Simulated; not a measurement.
# AlAs (F-43m): V_Al-H4, q = 0

Aim: the structure, spin and electronic states of V_Al-H4 in AlAs (F-43m) with charge 0. The model is a cell of 64 host atoms with 1 Al taken out and 4 H put in.

Main program and level: unnamed code; plane-wave PAW DFT, LDA; relaxation and single points of a defect supercell.

**1. The starting structure**

The cell holds 67 atoms: 31 Al, 32 As and 4 H. Cell: a = 11.258 Å, b = 11.258 Å, c = 11.258 Å, α = 90.0°, β = 90.0°, γ = 90.0°. It derives from AlAs (space group F-43m). Nearest the centre at fractional (0.500, 0.500, 0.500): H67 at 0.92 Å, H65 at 0.92 Å, H64 at 0.92 Å, H66 at 0.92 Å, As31 at 2.44 Å, As53 at 2.44 Å, As8 at 2.44 Å, As46 at 2.44 Å.

The host's dielectric constants go in as inputs: 9.51 for the electrons alone, 11.54 with the ions, from a response run on this crystal (DFPT, PBEsol) at that run's own cell.

The cell's shortest repeat is 11.3 Å.

The total moment is held at 1 μB.

**2. Geometry, LDA**

Each atom starts 0.05 Å or so off its site in a random direction: a symmetric start keeps its symmetry, and would miss off-centre moves and Jahn–Teller distortions. Forces are taken at the zone centre alone. The electron count is odd, so at least one spin is unpaired; this run locks the moment at 1 μB.

q0_M1.relax_smeared/input.yaml

```yaml
crystal:
  lattice:
    - [11.25805814, 0.0, 0.0]
    - [0.0, 0.0, -11.25805814]
    - [0.0, 11.25805814, 0.0]
  atoms:
    - { symbol: Al, position: [0.0, 0.0, 0.0] }
    - { symbol: Al, position: [0.0, 0.25, 0.25] }
    - { symbol: Al, position: [0.25, 0.0, 0.25] }
    - { symbol: Al, position: [0.25, 0.25, 0.0] }
    - { symbol: As, position: [0.125, 0.125, 0.375] }
    - { symbol: As, position: [0.125, 0.375, 0.125] }
    - { symbol: As, position: [0.375, 0.125, 0.125] }
    - { symbol: As, position: [0.375, 0.375, 0.375] }
    - { symbol: Al, position: [0.0, 0.0, 0.5] }
    - { symbol: Al, position: [0.0, 0.25, 0.75] }
    - { symbol: Al, position: [0.25, 0.0, 0.75] }
    - { symbol: Al, position: [0.25, 0.25, 0.5] }
    - { symbol: As, position: [0.125, 0.125, 0.875] }
    - { symbol: As, position: [0.125, 0.375, 0.625] }
    - { symbol: As, position: [0.375, 0.125, 0.625] }
    - { symbol: As, position: [0.375, 0.375, 0.875] }
    - { symbol: Al, position: [0.0, 0.5, 0.0] }
    - { symbol: Al, position: [0.0, 0.75, 0.25] }
    - { symbol: Al, position: [0.25, 0.5, 0.25] }
    - { symbol: Al, position: [0.25, 0.75, 0.0] }
    - { symbol: As, position: [0.125, 0.625, 0.375] }
    - { symbol: As, position: [0.125, 0.875, 0.125] }
    - { symbol: As, position: [0.375, 0.625, 0.125] }
    - { symbol: As, position: [0.375, 0.875, 0.375] }
    - { symbol: Al, position: [0.0, 0.5, 0.5] }
    - { symbol: Al, position: [0.0, 0.75, 0.75] }
    - { symbol: Al, position: [0.25, 0.5, 0.75] }
    - { symbol: Al, position: [0.25, 0.75, 0.5] }
    - { symbol: As, position: [0.125, 0.625, 0.875] }
    - { symbol: As, position: [0.125, 0.875, 0.625] }
    - { symbol: As, position: [0.375, 0.625, 0.625] }
    - { symbol: As, position: [0.375, 0.875, 0.875] }
    - { symbol: Al, position: [0.5, 0.0, 0.0] }
    - { symbol: Al, position: [0.5, 0.25, 0.25] }
    - { symbol: Al, position: [0.75, 0.0, 0.25] }
    - { symbol: Al, position: [0.75, 0.25, 0.0] }
    - { symbol: As, position: [0.625, 0.125, 0.375] }
    - { symbol: As, position: [0.625, 0.375, 0.125] }
    - { symbol: As, position: [0.875, 0.125, 0.125] }
    - { symbol: As, position: [0.875, 0.375, 0.375] }
    - { symbol: Al, position: [0.5, 0.0, 0.5] }
    - { symbol: Al, position: [0.5, 0.25, 0.75] }
    - { symbol: Al, position: [0.75, 0.0, 0.75] }
    - { symbol: Al, position: [0.75, 0.25, 0.5] }
    - { symbol: As, position: [0.625, 0.125, 0.875] }
    - { symbol: As, position: [0.625, 0.375, 0.625] }
    - { symbol: As, position: [0.875, 0.125, 0.625] }
    - { symbol: As, position: [0.875, 0.375, 0.875] }
    - { symbol: Al, position: [0.5, 0.5, 0.0] }
    - { symbol: Al, position: [0.5, 0.75, 0.25] }
    - { symbol: Al, position: [0.75, 0.5, 0.25] }
    - { symbol: Al, position: [0.75, 0.75, 0.0] }
    - { symbol: As, position: [0.625, 0.625, 0.375] }
    - { symbol: As, position: [0.625, 0.875, 0.125] }
    - { symbol: As, position: [0.875, 0.625, 0.125] }
    - { symbol: As, position: [0.875, 0.875, 0.375] }
    - { symbol: Al, position: [0.5, 0.75, 0.75] }
    - { symbol: Al, position: [0.75, 0.5, 0.75] }
    - { symbol: Al, position: [0.75, 0.75, 0.5] }
    - { symbol: As, position: [0.625, 0.625, 0.875] }
    - { symbol: As, position: [0.625, 0.875, 0.625] }
    - { symbol: As, position: [0.875, 0.625, 0.625] }
    - { symbol: As, position: [0.875, 0.875, 0.875] }
    - { symbol: H, position: [0.45284, 0.45284, 0.45284] }
    - { symbol: H, position: [0.45284, 0.54716, 0.54716] }
    - { symbol: H, position: [0.54716, 0.45284, 0.54716] }
    - { symbol: H, position: [0.54716, 0.54716, 0.45284] }
  host:
    repeats: [2, 2, 2]
    atoms:
      - { symbol: Al, position: [0.0, 0.0, 0.0] }
      - { symbol: Al, position: [0.0, 0.5, 0.5] }
      # ... 6 more atoms of the perfect host
basis:
  ecutwfc: 420
  xc_grid: 2
hamiltonian:
  xc: lda
kpoints:
  mp_grid: { grid: [1, 1, 1] }
magnetization:
  spin_polarized: true
  initial_magnetization: 1
  spin_locking: { lock_magnetization: hard }
scf:
  occupations: { method: fermi_dirac, width: 0.01 }
  max_iter: 80
output:
  forces: true
  charged_corrections:
    epsilon: 9.51
    static_epsilon: 11.54
    defect_position: [0.5, 0.5, 0.5]
relax:
  f_tol: 0.01
  max_steps: 80
  random_displacement: { amplitude: 0.05, seed: 497 }
checkpoint:
  write: "../q0_M1.relax_smeared.run"
  compress: false
  write_wavefunctions: true
  write_every: 100000
```

Started as:

```
$ dft run input.yaml --threads 4 --pin off --max-ram 14131MiB --backend cpu --events-out ev --progress --plain --runs-dir out
```

Numbers of over 12 decimals in the logs are rounded to 6 here.

Output:

```text
[... repeated set-up lines and file paths are left out, and long positions are rounded to six places ...]
Engine: dft, aarch64-unknown-linux-gnu
Pseudopotentials: kind: paw
Pseudopotential: Al, paw, valence charge 3, recommended cutoff 420 eV (normal), Al.paw
Pseudopotential: As, paw, valence charge 15, recommended cutoff 420 eV (normal), As.paw
Pseudopotential: H, paw, valence charge 1, recommended cutoff 420 eV (normal), H.paw
Functional definition: SPW92
  exchange = slater_x
  correlation = pw_c
Crystal: 67 atoms, lattice volume = 1426.890 Å³
Basis set: ecut = 420 eV, 27825 PW (Γ), exchange–correlation on 160×160×160 points (8 copies of the dense FFT grid, shifted against one another)
Bands: 356, of which v1, the nominal top of the filled ones, is band 289 counted from 1 (288 counted from 0)
Symmetry: 1 space group operations
k-points: 1
Non-local potential: Al, projectors of the file, l = 0: 2, l = 1: 2, l = 2: 1
Non-local potential: As, projectors of the file, l = 0: 2, l = 1: 2, l = 2: 3, l = 3: 1
Non-local potential: H, projectors of the file, l = 0: 2, l = 1: 1
PAW form: soft (Blöchl's): semilocal exchange-correlation on the pseudo side does not see the compensation charge
PAW frozen core: Al, regenerated for the run's functional, and the local potential with it (the file was generated under x = pbe(κ = 0.804, μ = 0.219515), c = pbe(β = 0.066725))
PAW frozen core: As, regenerated for the run's functional, and the local potential with it (the file was generated under x = pbe(κ = 0.804, μ = 0.219515), c = pbe(β = 0.066725))
PAW one-centre angular grid: Al, 110 points (default); XC on 64 Gauss nodes
PAW one-centre angular grid: As, 590 points (default); XC on 64 Gauss nodes
PAW one-centre angular grid: H, 110 points (default); XC on 64 Gauss nodes
Initial density: superposition of atomic densities (chi_scale 0.1, normalization cell)
Starting moments: Σ|m| = 1 μB on 67 of 67 sites
Initial wavefunctions: pseudopotential atomic-orbital guess
Functional: x = slater, c = lda
SCF iter   1: F=—  HF=-168753.454461 eV  |F-HF|=—  |Δ(HF+E_count)|=         —  Δρ=2.14e-2 (↑2.13e-2 ↓2.14e-2)  dr2=3.54e1  dr2_m=2.60e-2  M=1.000 μB ∫|m|=1.021 μB  β_m=0.30  ethr=3.10e-3  ⟨swp⟩=5.0  Hψ=2506  notcnv=0  defer=92
preconditioner: auto → Resta (q_TF=auto, 2.346 Å⁻¹)  ε∞=4.1  [insulator: Δε(μ)=0.586 eV  Ē_g=9.009 eV  σ=0.010 eV  W_gap=1.00  n_scr=304 (ndim 8)  ℏωp=15.8 eV  f_vac=0.000  D(μ)=0.00/eV (n_scr^D=0)  ε∞_Penn≈4.1]
spin=Collinear: Resta preconditioning applied to the charge; magnetization (m = ρ↑ − ρ↓) channel mixes plain (no charge-response kernel on spin).
SCF iter   2: F=—  HF=-168747.155648 eV  |F-HF|=—  |Δ(HF+E_count)|=    6.30e0  Δρ=1.55e-2 (↑1.55e-2 ↓1.55e-2)  dr2=1.78e1  dr2_m=1.30e-2  M=1.000 μB ∫|m|=1.025 μB  β_m=0.65  ethr=3.10e-3  ⟨swp⟩=2.0  Hψ=828  notcnv=0  defer=127
SCF iter   3: F=—  HF=-168741.259415 eV  |F-HF|=—  |Δ(HF+E_count)|=    5.90e0  Δρ=2.36e-3 (↑2.33e-3 ↓2.36e-3)  dr2=3.47e-1  dr2_m=4.27e-5  M=1.000 μB ∫|m|=1.054 μB  β_m=0.60  ethr=3.09e-3  ⟨swp⟩=2.0  Hψ=848  notcnv=0  defer=127
SCF iter   4: F=—  HF=-168741.072855 eV  |F-HF|=—  |Δ(HF+E_count)|=   1.87e-1  Δρ=1.19e-3 (↑1.19e-3 ↓1.18e-3)  dr2=7.45e-2  dr2_m=1.62e-5  M=1.000 μB ∫|m|=1.057 μB  β_m=0.76  ethr=6.01e-5  ⟨swp⟩=3.0  Hψ=1424  notcnv=0  defer=121
SCF iter   5: F=—  HF=-168741.077873 eV  |F-HF|=—  |Δ(HF+E_count)|=   5.02e-3  Δρ=2.12e-4 (↑2.12e-4 ↓2.11e-4)  dr2=3.56e-3  dr2_m=9.14e-7  M=1.000 μB ∫|m|=1.058 μB  β_m=0.88  ethr=1.29e-5  ⟨swp⟩=2.0  Hψ=768  notcnv=0  defer=121
SCF iter   6: F=—  HF=-168741.079260 eV  |F-HF|=—  |Δ(HF+E_count)|=   1.39e-3  Δρ=5.21e-5 (↑5.21e-5 ↓5.17e-5)  dr2=2.22e-4  dr2_m=5.31e-8  M=1.000 μB ∫|m|=1.058 μB  β_m=0.94  ethr=6.17e-7  ⟨swp⟩=2.0  Hψ=848  notcnv=0  defer=121
SCF iter   7: F=—  HF=-168741.078774 eV  |F-HF|=—  |Δ(HF+E_count)|=   4.86e-4  Δρ=1.45e-5 (↑1.45e-5 ↓1.41e-5)  dr2=4.99e-5  dr2_m=2.25e-8  M=1.000 μB ∫|m|=1.058 μB  β_m=0.81  ethr=3.84e-8  ⟨swp⟩=2.0  Hψ=1225  notcnv=0  defer=121
SCF iter   8: F=-168741.078759 eV  HF=-168741.078760 eV  |F-HF|=8.73e-7  |Δ(HF+E_count)|=   1.41e-5  Δρ=3.91e-6 (↑3.89e-6 ↓3.91e-6)  dr2=1.00e-6  dr2_m=1.12e-9  M=1.000 μB ∫|m|=1.058 μB  ethr=4.33e-10  ⟨swp⟩=3.0  Hψ=2469  notcnv=0
SCF 1 converged in 8 iterations: F = -168741.078759 eV  dr2 = 1.00e-6
  greatest PAW one-centre occupation: 0.999 electrons in one spin orbital (limit 2), on the As atom at site 30 (counted from 0), in its partial waves of l = 2
relax step   1: F+E_penalty+E_count = -168741.07875917 eV  Δ(F+E_penalty+E_count) = +0.000e0 eV  max|allowed force component| = 1.421e0 eV/Å  Δτ_max = 0.0000 Å  (8 SCF iters, dr2 threshold 2.50e-6 eV, accepted)
[... the SCF cycles and remarks between the steps are left out from here to the last step ...]
relax step   2: F+E_penalty+E_count = -168742.18895413 eV  Δ(F+E_penalty+E_count) = -1.110e0 eV  max|allowed force component| = 3.392e-1 eV/Å  Δτ_max = 0.1948 Å  (8 SCF iters, dr2 threshold 1.00e-4 eV, accepted)
relax step   3: F+E_penalty+E_count = -168742.44319120 eV  Δ(F+E_penalty+E_count) = -2.542e-1 eV  max|allowed force component| = 1.929e-1 eV/Å  Δτ_max = 0.1275 Å  (7 SCF iters, dr2 threshold 7.19e-6 eV, accepted)
relax step   4: F+E_penalty+E_count = -168742.45418505 eV  Δ(F+E_penalty+E_count) = -1.099e-2 eV  max|allowed force component| = 1.018e-1 eV/Å  Δτ_max = 0.0638 Å  (9 SCF iters, dr2 threshold 2.33e-6 eV, accepted)
relax step   5: F+E_penalty+E_count = -168742.46217506 eV  Δ(F+E_penalty+E_count) = -7.990e-3 eV  max|allowed force component| = 1.264e-1 eV/Å  Δτ_max = 0.0308 Å  (6 SCF iters, dr2 threshold 2.88e-6 eV, accepted)
relax step   6: F+E_penalty+E_count = -168742.46863925 eV  Δ(F+E_penalty+E_count) = -6.464e-3 eV  max|allowed force component| = 2.231e-2 eV/Å  Δτ_max = 0.0219 Å  (5 SCF iters, dr2 threshold 4.45e-6 eV, accepted)
relax step   7: F+E_penalty+E_count = -168742.46713314 eV  Δ(F+E_penalty+E_count) = +1.506e-3 eV  max|allowed force component| = 4.119e-2 eV/Å  Δτ_max = 0.0131 Å  (6 SCF iters, rejected (line search))
relax step   8: F+E_penalty+E_count = -168742.46960121 eV  Δ(F+E_penalty+E_count) = -9.620e-4 eV  max|allowed force component| = 1.250e-2 eV/Å  Δτ_max = 0.0064 Å  (5 SCF iters, accepted)
SCF iter   1: F=—  HF=-168742.470396 eV  |F-HF|=—  |Δ(HF+E_count)|=         —  Δρ=8.02e-5 (↑7.86e-5 ↓8.02e-5)  dr2=3.10e-4  dr2_m=6.92e-7  M=1.000 μB ∫|m|=1.064 μB  β_m=0.30  ethr=2.88e-7  ⟨swp⟩=5.0  Hψ=1763  notcnv=0  defer=121
SCF iter   2: F=—  HF=-168742.470363 eV  |F-HF|=—  |Δ(HF+E_count)|=   3.27e-5  Δρ=5.78e-5 (↑5.66e-5 ↓5.78e-5)  dr2=1.59e-4  dr2_m=3.88e-7  M=1.000 μB ∫|m|=1.064 μB  β_m=0.65  ethr=5.37e-8  ⟨swp⟩=1.0  Hψ=820  notcnv=0  defer=121
SCF iter   3: F=—  HF=-168742.470310 eV  |F-HF|=—  |Δ(HF+E_count)|=   5.32e-5  Δρ=4.71e-6 (↑4.71e-6 ↓4.67e-6)  dr2=1.90e-6  dr2_m=5.55e-9  M=1.000 μB ∫|m|=1.064 μB  β_m=0.71  ethr=2.76e-8  ⟨swp⟩=2.0  Hψ=1164  notcnv=0  defer=121
SCF iter   4: F=—  HF=-168742.469775 eV  |F-HF|=—  |Δ(HF+E_count)|=   5.35e-4  Δρ=1.75e-6 (↑1.75e-6 ↓1.73e-6)  dr2=2.69e-7  dr2_m=3.09e-10  M=1.000 μB ∫|m|=1.064 μB  β_m=0.70  ethr=3.29e-10  ⟨swp⟩=2.0  Hψ=1170  notcnv=0  defer=121
SCF iter   5: F=-168742.469775 eV  HF=-168742.469775 eV  |F-HF|=1.76e-8  |Δ(HF+E_count)|=   8.21e-8  Δρ=6.88e-7 (↑6.79e-7 ↓6.88e-7)  dr2=4.71e-8  dr2_m=3.31e-11  M=1.000 μB ∫|m|=1.064 μB  ethr=1.73e-11  ⟨swp⟩=4.0  Hψ=1948  notcnv=0
SCF 9 converged in 5 iterations: F = -168742.469775 eV  dr2 = 4.71e-8
relax step   9: F+E_penalty+E_count = -168742.46977478 eV  Δ(F+E_penalty+E_count) = -1.736e-4 eV  max|allowed force component| = 5.891e-3 eV/Å  Δτ_max = 0.0063 Å  (5 SCF iters, accepted)
NSCF: frozen V_eff on 1 k-points
the band table was solved once a step of the walk had ended and its energy, with any forces and stress, was formed, with the checks that follow a solve (2873 applications of the Hamiltonian). They found nothing against the state; [...]
SCF converged after 5 iterations
Magnetization: 1.0000 μB (289.0000 up, 288.0000 down)
Absolute magnetization: 1.0629 μB (∫|ρ↑−ρ↓|, with the PAW one-centre terms)
Spin contamination: 0.0005 ħ² per cell (⟨S²⟩ above its minimum at these occupations)
Per-site moments (μB) at R_I (Å): [(0.00397531, 1.003274), (0.00421177, 1.000715), (0.00420723, 1.000682), [... 64 left out ...]
Free energy (F): -168742.469775 eV
Harris-Foulkes:  -168742.469775 eV  (|F-HF|=1.76e-8)
Internal energy: -168742.466999 eV  (E = F + TS)
E sigma→0 (E₀):  -168742.468387 eV
Entropy (-TS):   -0.002775 eV (-0.041 meV/atom)
Fermi energy:    7.563452 (↑ 7.565212, ↓ 6.908303) eV
--- Per-component energies (eV) ---
  E_band       = -8659.150872
  E_kinetic    = 4138.176974
  E_local      = -67823.587177  (includes V_loc(G=0)·N_el)
  E_nonlocal   = -20935.825286
  E_hartree    = 36189.208538
  E_xc         = -3794.908852
  E_vxc        = -3520.064823  (∫ρ·V_xc dr)
  E_paw        = -69882.072681  (= ΣΔE_a)
  E_vpaw       = 7103.739778  (= ΣTr[D̂ρ^β])
  E_aug_tail   = -0.004280  (compensation charges beyond the density's cutoff)
  E_ewald      = -46701.588810
  E_core_change = 68.134574  (= ΣΔE_core)
  E_smearing   = -0.002775  (= −TS)
  E_closure    = -0.000000  (closes the sum)
  Σ components = -168742.469775   (vs F -168742.469775, Δ=0.00e0)
--- Forces (eV/Å), atoms counted from 1 ---
  atom   1  Al    -0.00325060    -0.00341957     0.00243898
  atom   2  Al    -0.00434721     0.00040863    -0.00196527
  [... 5 atoms left out ...]
  atom   8  As    -0.00011820    -0.00034424    -0.00131648
  [... 19 atoms left out ...]
  atom  28  Al    -0.00125318     0.00329699     0.00181235
  [... 2 atoms left out ...]
  atom  31  As     0.00242009    -0.00270236     0.00107497
  [... 10 atoms left out ...]
  atom  42  Al     0.00019628    -0.00230550     0.00075467
  [... 3 atoms left out ...]
  atom  46  As    -0.00030645    -0.00255455    -0.00324910
  [... 6 atoms left out ...]
  atom  53  As    -0.00132009     0.00174555     0.00047712
  [... 10 atoms left out ...]
  atom  64  H      0.00214029     0.00242578    -0.00154727
  atom  65  H      0.00085310    -0.00075154     0.00145134
  atom  66  H     -0.00169628    -0.00099552    -0.00094317
  atom  67  H     -0.00065431     0.00146452     0.00086403
  max |Σ_I F_I| component: 4.55e-6 eV/Å
--- Band table (eV) ---
  k-point 0 ↑: bands = ["-28.7130", "-28.7127", "-28.7125", "-28.6648", [... 348 left out ...] "11.9008", "11.9049", "11.9141", "11.9143"]
  k-point 0 ↓: bands = ["-28.7128", "-28.7125", "-28.7124", "-28.6637", [... 348 left out ...] "11.9159", "11.9320", "11.9322", "11.9387"]
--- Relaxed structure (9 steps of the walk, 8 accepted, 0 SCFs on fresh bases) ---
  F+E_penalty+E_count = -168742.46977478 eV   max|allowed force component| = 5.891e-3 eV/Å
  atoms:
    - { symbol: Al, position: [3.595813100849626e-5, 0.000945, 0.000493] }
    - { symbol: Al, position: [-0.000121, 0.248990, 0.248548] }
    [... 5 atoms left out ...]
    - { symbol: As, position: [0.359994, 0.360944, 0.360413] }
    [... 19 atoms left out ...]
    - { symbol: Al, position: [0.244890, 0.754532, 0.497699] }
    [... 2 atoms left out ...]
    - { symbol: As, position: [0.362140, 0.638309, 0.637848] }
    [... 10 atoms left out ...]
    - { symbol: Al, position: [0.497289, 0.245775, 0.754064] }
    [... 3 atoms left out ...]
    - { symbol: As, position: [0.637376, 0.363054, 0.637831] }
    [... 6 atoms left out ...]
    - { symbol: As, position: [0.637350, 0.638263, 0.362630] }
    [... 10 atoms left out ...]
    - { symbol: H, position: [0.437597, 0.438635, 0.438174] }
    - { symbol: H, position: [0.440182, 0.560927, 0.560438] }
    - { symbol: H, position: [0.559977, 0.441036, 0.560383] }
    - { symbol: H, position: [0.559864, 0.560804, 0.440518] }
```

Run time: 2.5 min. Hardware: 4 threads of Arm Neoverse V2, shared host; peak memory 2.8 GiB; 9.7 min of CPU time.

Relaxation path:

```
step  energy less that of the first step (eV)  largest force component (eV/Å)
   1                                   0.0000                          1.4209
   2                                  -1.1102                          0.3392
   3                                  -1.3644                          0.1929
   4                                  -1.3754                          0.1018
   5                                  -1.3834                          0.1264
   6                                  -1.3899                          0.0223
   7                                  -1.3884                          0.0412
   8                                  -1.3908                          0.0125
   9                                  -1.3910                          0.0059
```

Relaxation step 7 was tried and not accepted.

The atoms that moved most (Å, from the sites as typed, ahead of the random displacement, the mean shift of all atoms taken out):

```
atom      dx      dy      dz  length
 H64  -0.165  -0.164   0.164   0.284
 As8  -0.162  -0.163   0.162   0.281
 H65  -0.136   0.151  -0.151   0.253
 H66   0.151   0.150   0.137   0.253
 H67   0.150  -0.137  -0.150   0.252
As31  -0.138   0.146  -0.146   0.248
As46   0.146   0.146   0.138   0.248
As53   0.146  -0.138  -0.145   0.248
```

The largest force component ends at 0.0059 eV/Å, within the tolerance of 0.01 eV/Å. The energy fell by 1.39 eV, counted from the randomly displaced start.

Neighbours of the ideal centre at the end:

```
atom  distance (Å)
 H66         1.166
 H67         1.171
 H65         1.178
 H64         1.206
As46         2.679
As53         2.684
As31         2.691
 As8         2.721
```

Neighbours of the added atoms: H64: As8 1.51, H67 1.95, H65 1.95 Å; H65: As31 1.51, H67 1.91, H66 1.91 Å; H66: As46 1.51, H67 1.91, H65 1.91 Å; H67: As53 1.51, H65 1.91, H66 1.91 Å.

(Continued in part 2 of 3.)

[Logs are printed without paths, hosts, clocks, repeated set-up lines and the standing remarks that a program may print on its own settings, such as how far it seeks lower states.]

[Hosts, paths, dates, database ids (printed as entryN), source tags and the programs' standing remarks are cut or masked in the printed files.]

[A defect's name tells the site on which it was built; relaxed atoms can leave that site.]

[For some hosts the program warned that the k-mesh of the response run may be too coarse for force constants and the static dielectric constant; such warnings are not shown here.]
